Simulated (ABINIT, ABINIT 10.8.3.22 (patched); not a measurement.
**NaF (Villiaumite): one start, several treatments of the self-energy**

How much does the gap of NaF (Villiaumite) depend on the approximation to the self-energy?

Method: PBEsol and many-body steps on it, plane waves, in ABINIT 10.8.3.22 (patched build).

Most raw output is cut from this account.

### Step 1. Starting point

Symmetry: Fm-3m, No. 225, cubic system. Conventional cell: a = 4.640 Å, b = 4.640 Å, c = 4.640 Å, α = 90.00°, β = 90.00°, γ = 90.00°. Nearest to Na lie 6 F at 2.32 Å. F has 6 Na at 2.32 Å nearest. Farther neighbours and most contacts between anions are not listed.

The cell and positions come from the Crystallography Open Database and are kept as given unless a step says otherwise.

### Step 2. Empty states on the mesh, 4×4×4 mesh, 46 bands

This step: ABINIT 10.8.3.22 (patched build); DFT, PBEsol, plane waves, norm-conserving pseudopotentials.

The sums over transitions need many empty states on a uniform mesh; this step solves for them.

File run.abi:

```
acell 3*1.0 Angstrom
rprim 
  -0.000000000000 2.320000000000 2.320000000000
  2.320000000000 -0.000000000000 2.320000000000
  2.320000000000 2.320000000000 -0.000000000000
ntypat 2
znucl 11 9
natom 2
typat 1 2
xred 
  0.000000000000 0.000000000000 0.000000000000
  0.500000000000 0.500000000000 0.500000000000
pp_dirpath "pseudos"
pseudos "Na.upf, F.upf"
ecut 38
ngkpt 4 4 4
nshiftk 1
shiftk 0 0 0
kptopt 1
chksymbreak 0
iscf -2
irdden 1
istwfk *1
nband 46
nbdbuf 4
tolwfr 1e-09
nstep 60
prtvol 0
indata_prefix "in"
outdata_prefix "out"
tmpdata_prefix "tmp"
```

Command:

```console
abinit run.abi > log
```

Elapsed: 9.5 s, on 1 MPI rank of Arm Neoverse V2, shared host; peak memory 0.07 GiB.

Numbers from this step:

| Quantity | Value |
| --- | --- |
| gap | 6.181 eV |
| k of the valence top | 0, 0, 0 |
| k of the conduction bottom | 0, 0, 0 |
| least direct gap | 6.181 eV |
| k points computed | 8 |
| lowest point of the top converged band, above the valence top | 67.0480 eV |

On this mesh the gap is 6.181 eV.

The density comes from a self-consistent run that is not shown.

### Step 3. Screening, 4×4×4 mesh, 42 bands, screening to 152.4 eV

The RPA dielectric matrix is built and inverted for each q.

This step: RPA screening on PBEsol, plane waves, norm-conserving pseudopotentials.

run.abi, as its differences from that of step 2:

```diff
@@ -20,10 +20,11 @@
 chksymbreak 0
-iscf -2
-irdden 1
 istwfk *1
-nband 46
-nbdbuf 4
-tolwfr 1e-09
-nstep 60
-prtvol 0
+occopt 1
+irdwfk 1
+optdriver 3
+nband 42
+ecuteps 5.6
+inclvkb 2
+awtr 1
+symchi 1
 indata_prefix "in"
```

Command:

```console
abinit run.abi > log
```

Wall time 9.5 s (1 MPI rank); peak memory 0.15 GiB.

This step gave:

| Item | Value |
| --- | --- |
| ε∞ with local fields, on this mesh, along the program's q direction | 1.820 |
| the same without local fields | 1.909 |
| plasma frequency | 29.72 eV |
| plane waves in the screening matrix | 113 |

Local fields lower ε∞ by 5 %. On a Γ-centred mesh this coarse the value itself is usually too large, while a short band sum pulls it down.

### Step 4. G0W0, Godby-Needs plasmon pole

The self-energy is evaluated for the states that the input lists, and the levels follow from it, in one-shot runs by the linearised quasiparticle equation.

This step: G0W0 on PBEsol, plane waves, norm-conserving pseudopotentials.

run.abi, as its differences from that of step 3:

```diff
@@ -23,8 +23,15 @@
 irdwfk 1
-optdriver 3
+optdriver 4
 nband 42
+gwcalctyp 0
+ecutsigx 38
+symsigma 1
+nkptgw 1
+kptgw 
+  0.0000000000 0.0000000000 0.0000000000
+bdgw 
+  6 12
 ecuteps 5.6
-inclvkb 2
-awtr 1
-symchi 1
+irdscr 1
+ppmodel 1
 indata_prefix "in"
```

Command:

```console
abinit run.abi > log
```

Run time: 3.1 s. Hardware: 1 MPI rank; peak memory 0.16 GiB.

Numbers from this step:

| Quantity | Value |
| --- | --- |
| G0W0 gap on the points computed | 10.44 eV |
| starting gap on the mesh | 6.181 eV |
| k of the valence top | 0, 0, 0 |
| k of the conduction bottom | 0, 0, 0 |
| Z at the valence top | 0.823 |
| Z at the conduction bottom | 0.904 |
| least direct G0W0 gap on the computed points | 10.44 eV |

The gap on the mesh goes from 6.18 eV to 10.44 eV, a correction of +4.26 eV.

### Step 5. G0W0, Hybertsen-Louie plasmon pole

run.abi, as its differences from that of step 4:

```diff
@@ -35,3 +35,3 @@
 irdscr 1
-ppmodel 1
+ppmodel 2
 indata_prefix "in"
```

Command:

```console
abinit run.abi > log
```

Elapsed: 3 s, on 1 MPI rank; peak memory 0.15 GiB.

Numbers from this step:

```yaml
g0w0_gap_on_the_points_computed: 11.36 eV
starting_gap_on_the_mesh: 6.181 eV
k_of_the_valence_top: 0, 0, 0
k_of_the_conduction_bottom: 0, 0, 0
z_at_the_valence_top: 0.912
z_at_the_conduction_bottom: 0.938
least_direct_g0w0_gap_on_the_computed_points: 11.36 eV
```

Against G0W0 in ABINIT (4×4×4 mesh, 42 bands, screening to 152.4 eV, Godby-Needs plasmon pole), the gap moves by +0.924 eV.

### Step 6. G0W0, von der Linden-Horsch plasmon pole

run.abi, as its differences from that of step 5:

```diff
@@ -35,3 +35,3 @@
 irdscr 1
-ppmodel 2
+ppmodel 3
 indata_prefix "in"
```

Command:

```console
abinit run.abi > log
```

Wall time 2.3 s (1 MPI rank); peak memory 0.15 GiB.

Numbers from this step:

```yaml
g0w0_gap_on_the_points_computed: 10.71 eV
starting_gap_on_the_mesh: 6.181 eV
k_of_the_valence_top: 0, 0, 0
k_of_the_conduction_bottom: 0, 0, 0
least_direct_g0w0_gap_on_the_computed_points: 10.71 eV
```

Against G0W0 in ABINIT (4×4×4 mesh, 42 bands, screening to 152.4 eV, Godby-Needs plasmon pole), the gap moves by +0.271 eV.

### Step 7. G0W0, Engel-Farid plasmon pole

run.abi, as its differences from that of step 6:

```diff
@@ -35,3 +35,3 @@
 irdscr 1
-ppmodel 3
+ppmodel 4
 indata_prefix "in"
```

Command:

```console
abinit run.abi > log
```

Wall time 2.3 s (1 MPI rank); peak memory 0.15 GiB.

This step gave:

* G0W0 gap on the points computed: 10.47 eV
* starting gap on the mesh: 6.181 eV
* k of the valence top: 0, 0, 0
* k of the conduction bottom: 0, 0, 0
* least direct G0W0 gap on the computed points: 10.47 eV

Against G0W0 in ABINIT (4×4×4 mesh, 42 bands, screening to 152.4 eV, Godby-Needs plasmon pole), the gap moves by +0.028 eV.

### Step 8. One-shot SEX

This step: one-shot SEX on PBEsol, plane waves, norm-conserving pseudopotentials.

run.abi, as its differences from that of step 7:

```diff
@@ -25,3 +25,3 @@
 nband 42
-gwcalctyp 0
+gwcalctyp 6
 ecutsigx 38
@@ -35,3 +35,2 @@
 irdscr 1
-ppmodel 4
 indata_prefix "in"
```

Command:

```console
abinit run.abi > log
```

The job ended after 1.7 s (1 MPI rank; peak memory 0.14 GiB).

Numbers from this step:

```
quasiparticle gap on the points computed              : 7.689 eV
starting gap on the mesh                              : 6.181 eV
k of the valence top                                  : 0, 0, 0
k of the conduction bottom                            : 0, 0, 0
least direct quasiparticle gap on the computed points : 7.689 eV
```

Against G0W0 in ABINIT (4×4×4 mesh, 42 bands, screening to 152.4 eV, Godby-Needs plasmon pole), the gap moves by −2.750 eV.

### Step 9. One-shot COHSEX

This step: one-shot COHSEX on PBEsol, plane waves, norm-conserving pseudopotentials.

run.abi, as its differences from that of step 8:

```diff
@@ -25,3 +25,3 @@
 nband 42
-gwcalctyp 6
+gwcalctyp 7
 ecutsigx 38
```

Command:

```console
abinit run.abi > log
```

It took 1.8 s on 1 MPI rank; peak memory 0.14 GiB.

This step gave:

* quasiparticle gap on the points computed: 12.45 eV
* starting gap on the mesh: 6.181 eV
* k of the valence top: 0, 0, 0
* k of the conduction bottom: 0, 0, 0
* least direct quasiparticle gap on the computed points: 12.45 eV

Against G0W0 in ABINIT (4×4×4 mesh, 42 bands, screening to 152.4 eV, Godby-Needs plasmon pole), the gap moves by +2.009 eV.

### Step 10. One-shot Hartree-Fock

This step: one-shot Hartree-Fock on PBEsol, plane waves, norm-conserving pseudopotentials.

run.abi, as its differences from that of step 9:

```diff
@@ -24,4 +24,4 @@
 optdriver 4
-nband 42
-gwcalctyp 7
+nband 12
+gwcalctyp 5
 ecutsigx 38
@@ -33,4 +33,4 @@
   6 12
-ecuteps 5.6
-irdscr 1
+ixc_sigma 40
+fftgw 31
 indata_prefix "in"
```

Command:

```console
abinit run.abi > log
```

It took 1.6 s on 1 MPI rank; peak memory 0.13 GiB.

This step gave:

| Item | Value |
| --- | --- |
| quasiparticle gap on the points computed | 18.38 eV |
| starting gap on the mesh | 6.181 eV |
| k of the valence top | 0, 0, 0 |
| k of the conduction bottom | 0, 0, 0 |
| least direct quasiparticle gap on the computed points | 18.38 eV |

Against G0W0 in ABINIT (4×4×4 mesh, 42 bands, screening to 152.4 eV, Godby-Needs plasmon pole), the gap moves by +7.936 eV.

### Step 11. Screening, 4×4×4 mesh, 42 bands, screening to 152.4 eV

This step: RPA screening on PBEsol, plane waves, norm-conserving pseudopotentials.

run.abi, as its differences from that of step 10:

```diff
@@ -23,14 +23,14 @@
 irdwfk 1
-optdriver 4
-nband 12
-gwcalctyp 5
-ecutsigx 38
-symsigma 1
-nkptgw 1
-kptgw 
-  0.0000000000 0.0000000000 0.0000000000
-bdgw 
-  6 12
-ixc_sigma 40
-fftgw 31
+optdriver 3
+nband 42
+ecuteps 5.6
+inclvkb 2
+awtr 1
+symchi 1
+gwcalctyp 2
+nfreqre 16
+freqremax 40 eV
+nfreqim 8
+spmeth 1
+nomegasf 120
 indata_prefix "in"
```

Command:

```console
abinit run.abi > log
```

The job ended after 15 s (1 MPI rank; peak memory 0.17 GiB).

Numbers from this step:

* ε∞ with local fields, on this mesh, along the program's q direction: 1.821
* the same without local fields: 1.911
* plasma frequency: 29.72 eV
* plane waves in the screening matrix: 113

### Step 12. G0W0, contour deformation

This step: G0W0 on PBEsol, plane waves, norm-conserving pseudopotentials.

run.abi, as its differences from that of step 11:

```diff
@@ -23,14 +23,14 @@
 irdwfk 1
-optdriver 3
+optdriver 4
 nband 42
+gwcalctyp 2
+ecutsigx 38
+symsigma 1
+nkptgw 1
+kptgw 
+  0.0000000000 0.0000000000 0.0000000000
+bdgw 
+  6 12
 ecuteps 5.6
-inclvkb 2
-awtr 1
-symchi 1
-gwcalctyp 2
-nfreqre 16
-freqremax 40 eV
-nfreqim 8
-spmeth 1
-nomegasf 120
+irdscr 1
 indata_prefix "in"
```

Command:

```console
abinit run.abi > log
```

Elapsed: 2.8 s, on 1 MPI rank; peak memory 0.19 GiB.

This step gave:

```
G0W0 gap on the points computed              : 10.38 eV
starting gap on the mesh                     : 6.181 eV
k of the valence top                         : 0, 0, 0
k of the conduction bottom                   : 0, 0, 0
least direct G0W0 gap on the computed points : 10.38 eV
```

Against G0W0 in ABINIT (4×4×4 mesh, 42 bands, screening to 152.4 eV, Godby-Needs plasmon pole), the gap moves by −0.059 eV.

### Step 13. Screening, 4×4×4 mesh, 42 bands, screening to 152.4 eV

This step: RPA screening on PBEsol, plane waves, norm-conserving pseudopotentials.

run.abi, as its differences from that of step 12:

```diff
@@ -23,14 +23,11 @@
 irdwfk 1
-optdriver 4
+optdriver 3
 nband 42
-gwcalctyp 2
-ecutsigx 38
-symsigma 1
-nkptgw 1
-kptgw 
-  0.0000000000 0.0000000000 0.0000000000
-bdgw 
-  6 12
 ecuteps 5.6
-irdscr 1
+inclvkb 2
+awtr 1
+symchi 1
+gwcalctyp 1
+nfreqre 0
+nfreqim 16
 indata_prefix "in"
```

Command:

```console
abinit run.abi > log
```

Wall time 20 s (1 MPI rank); peak memory 0.15 GiB.

Numbers from this step:

```yaml
eps_infinity_with_local_fields_on_this_mesh_along_the_program_s_q_direction: 1.820
the_same_without_local_fields: 1.909
plasma_frequency: 29.72 eV
plane_waves_in_the_screening_matrix: 113
```

### Step 14. G0W0, analytic continuation

This step: G0W0 on PBEsol, plane waves, norm-conserving pseudopotentials.

run.abi, as its differences from that of step 13:

```diff
@@ -23,11 +23,16 @@
 irdwfk 1
-optdriver 3
+optdriver 4
 nband 42
+gwcalctyp 1
+ecutsigx 38
+symsigma 1
+nkptgw 1
+kptgw 
+  0.0000000000 0.0000000000 0.0000000000
+bdgw 
+  6 12
 ecuteps 5.6
-inclvkb 2
-awtr 1
-symchi 1
-gwcalctyp 1
-nfreqre 0
-nfreqim 16
+irdscr 1
+nomegasi 12
+omegasimax 25 eV
 indata_prefix "in"
```

Command:

```console
abinit run.abi > log
```

Elapsed: 2.9 s, on 1 MPI rank; peak memory 0.18 GiB.

This step gave:

```
G0W0 gap on the points computed              : 10.27 eV
starting gap on the mesh                     : 6.181 eV
k of the valence top                         : 0, 0, 0
k of the conduction bottom                   : 0, 0, 0
least direct G0W0 gap on the computed points : 10.27 eV
```

Against G0W0 in ABINIT (4×4×4 mesh, 42 bands, screening to 152.4 eV, Godby-Needs plasmon pole), the gap moves by −0.170 eV.

### Step 15. The runs together

Times are wall times on 1 MPI rank of Arm Neoverse V2, shared host, good to a factor of about two. A run's time includes the screening step that it read.

| run | mesh | bands | screening cutoff (eV) | DFT gap (eV) | gap on the mesh (eV) | direct (eV) | ε∞ used | time |
| --- | --- | --- | --- | --- | --- | --- | --- | --- |
| G0W0, Godby-Needs plasmon pole | 4×4×4 | 42 | 152.4 | 6.181 | 10.439 | 10.439 | 1.82 | 13 s |
| G0W0, Hybertsen-Louie plasmon pole | 4×4×4 | 42 | 152.4 | 6.181 | 11.363 | 11.363 | 1.82 | 13 s |
| G0W0, von der Linden-Horsch plasmon pole | 4×4×4 | 42 | 152.4 | 6.181 | 10.710 | 10.710 | 1.82 | 12 s |
| G0W0, Engel-Farid plasmon pole | 4×4×4 | 42 | 152.4 | 6.181 | 10.467 | 10.467 | 1.82 | 12 s |
| one-shot SEX | 4×4×4 | 42 | 152.4 | 6.181 | 7.689 | 7.689 | 1.82 | 11 s |
| one-shot COHSEX | 4×4×4 | 42 | 152.4 | 6.181 | 12.448 | 12.448 | 1.82 | 11 s |
| one-shot Hartree-Fock | 4×4×4 | - | - | 6.181 | 18.375 | 18.375 | - | 1.6 s |
| G0W0, contour deformation | 4×4×4 | 42 | 152.4 | 6.181 | 10.380 | 10.380 | 1.82 | 17 s |
| G0W0, analytic continuation | 4×4×4 | 42 | 152.4 | 6.181 | 10.269 | 10.269 | 1.82 | 23 s |

### Step 16. Outcome

| Quantity | Value |
| --- | --- |
| G0W0, Godby-Needs plasmon pole | 10.439 eV |
| G0W0, Hybertsen-Louie plasmon pole | 11.363 eV |
| G0W0, von der Linden-Horsch plasmon pole | 10.710 eV |
| G0W0, Engel-Farid plasmon pole | 10.467 eV |
| one-shot SEX | 7.689 eV |
| one-shot COHSEX | 12.448 eV |
| one-shot Hartree-Fock | 18.375 eV |
| G0W0, contour deformation | 10.380 eV |
| G0W0, analytic continuation | 10.269 eV |
| known limits | not at the basis limit; coarse k mesh |

**Reading.** G0W0, Hybertsen-Louie plasmon pole: +0.924 eV against G0W0, Godby-Needs plasmon pole. G0W0, von der Linden-Horsch plasmon pole: +0.271 eV against G0W0, Godby-Needs plasmon pole. G0W0, Engel-Farid plasmon pole: +0.028 eV against G0W0, Godby-Needs plasmon pole. One-shot SEX: −2.750 eV against G0W0, Godby-Needs plasmon pole. One-shot COHSEX: +2.009 eV against G0W0, Godby-Needs plasmon pole. One-shot Hartree-Fock: +7.936 eV against G0W0, Godby-Needs plasmon pole. G0W0, contour deformation: −0.059 eV against G0W0, Godby-Needs plasmon pole. G0W0, analytic continuation: −0.170 eV against G0W0, Godby-Needs plasmon pole. Bare exchange alone opens the gap to 18.38 eV; against G0W0, correlation takes back 7.94 eV. Static COHSEX lies above G0W0: it lacks the factor Z and overstates the Coulomb hole of the filled states. Bands and cutoff are finite, so the gap is not at the basis limit. The miss can reach some tenths of an eV and take either sign; the mesh is an error of its own. In the G0W0 runs levels were corrected at 1 k point alone, so a gap called «on the mesh» is the least over those, and an edge elsewhere would be missed. The 4×4×4 mesh is coarse for this cell, which bears on the long-range parts of exchange and screening.

[Paths, hosts, dates, memory and timing lines, banners, echoed tables and standing remarks are left out of the program output.]

[Logs are printed without paths, hosts, clocks, repeated set-up lines and the standing remarks that a program may print on its own settings, such as how far it seeks lower states.]

[Runs of the session that timed out or met a known fault of the program may be left out.]

[Hosts, paths, dates, database ids (printed as entryN), source tags and the programs' standing remarks are cut or masked in the printed files.]

[G0W0 gaps are taken among the corrected bands and points alone; a level outside them can change the order at an edge.]

[Where the unnamed code stands beside ABINIT at settings called matched, ABINIT's density can come from a denser mesh and the files from another edition; pairs whose starting gaps differed by over 0.03 eV were left out, so agreement reads better than it is.]
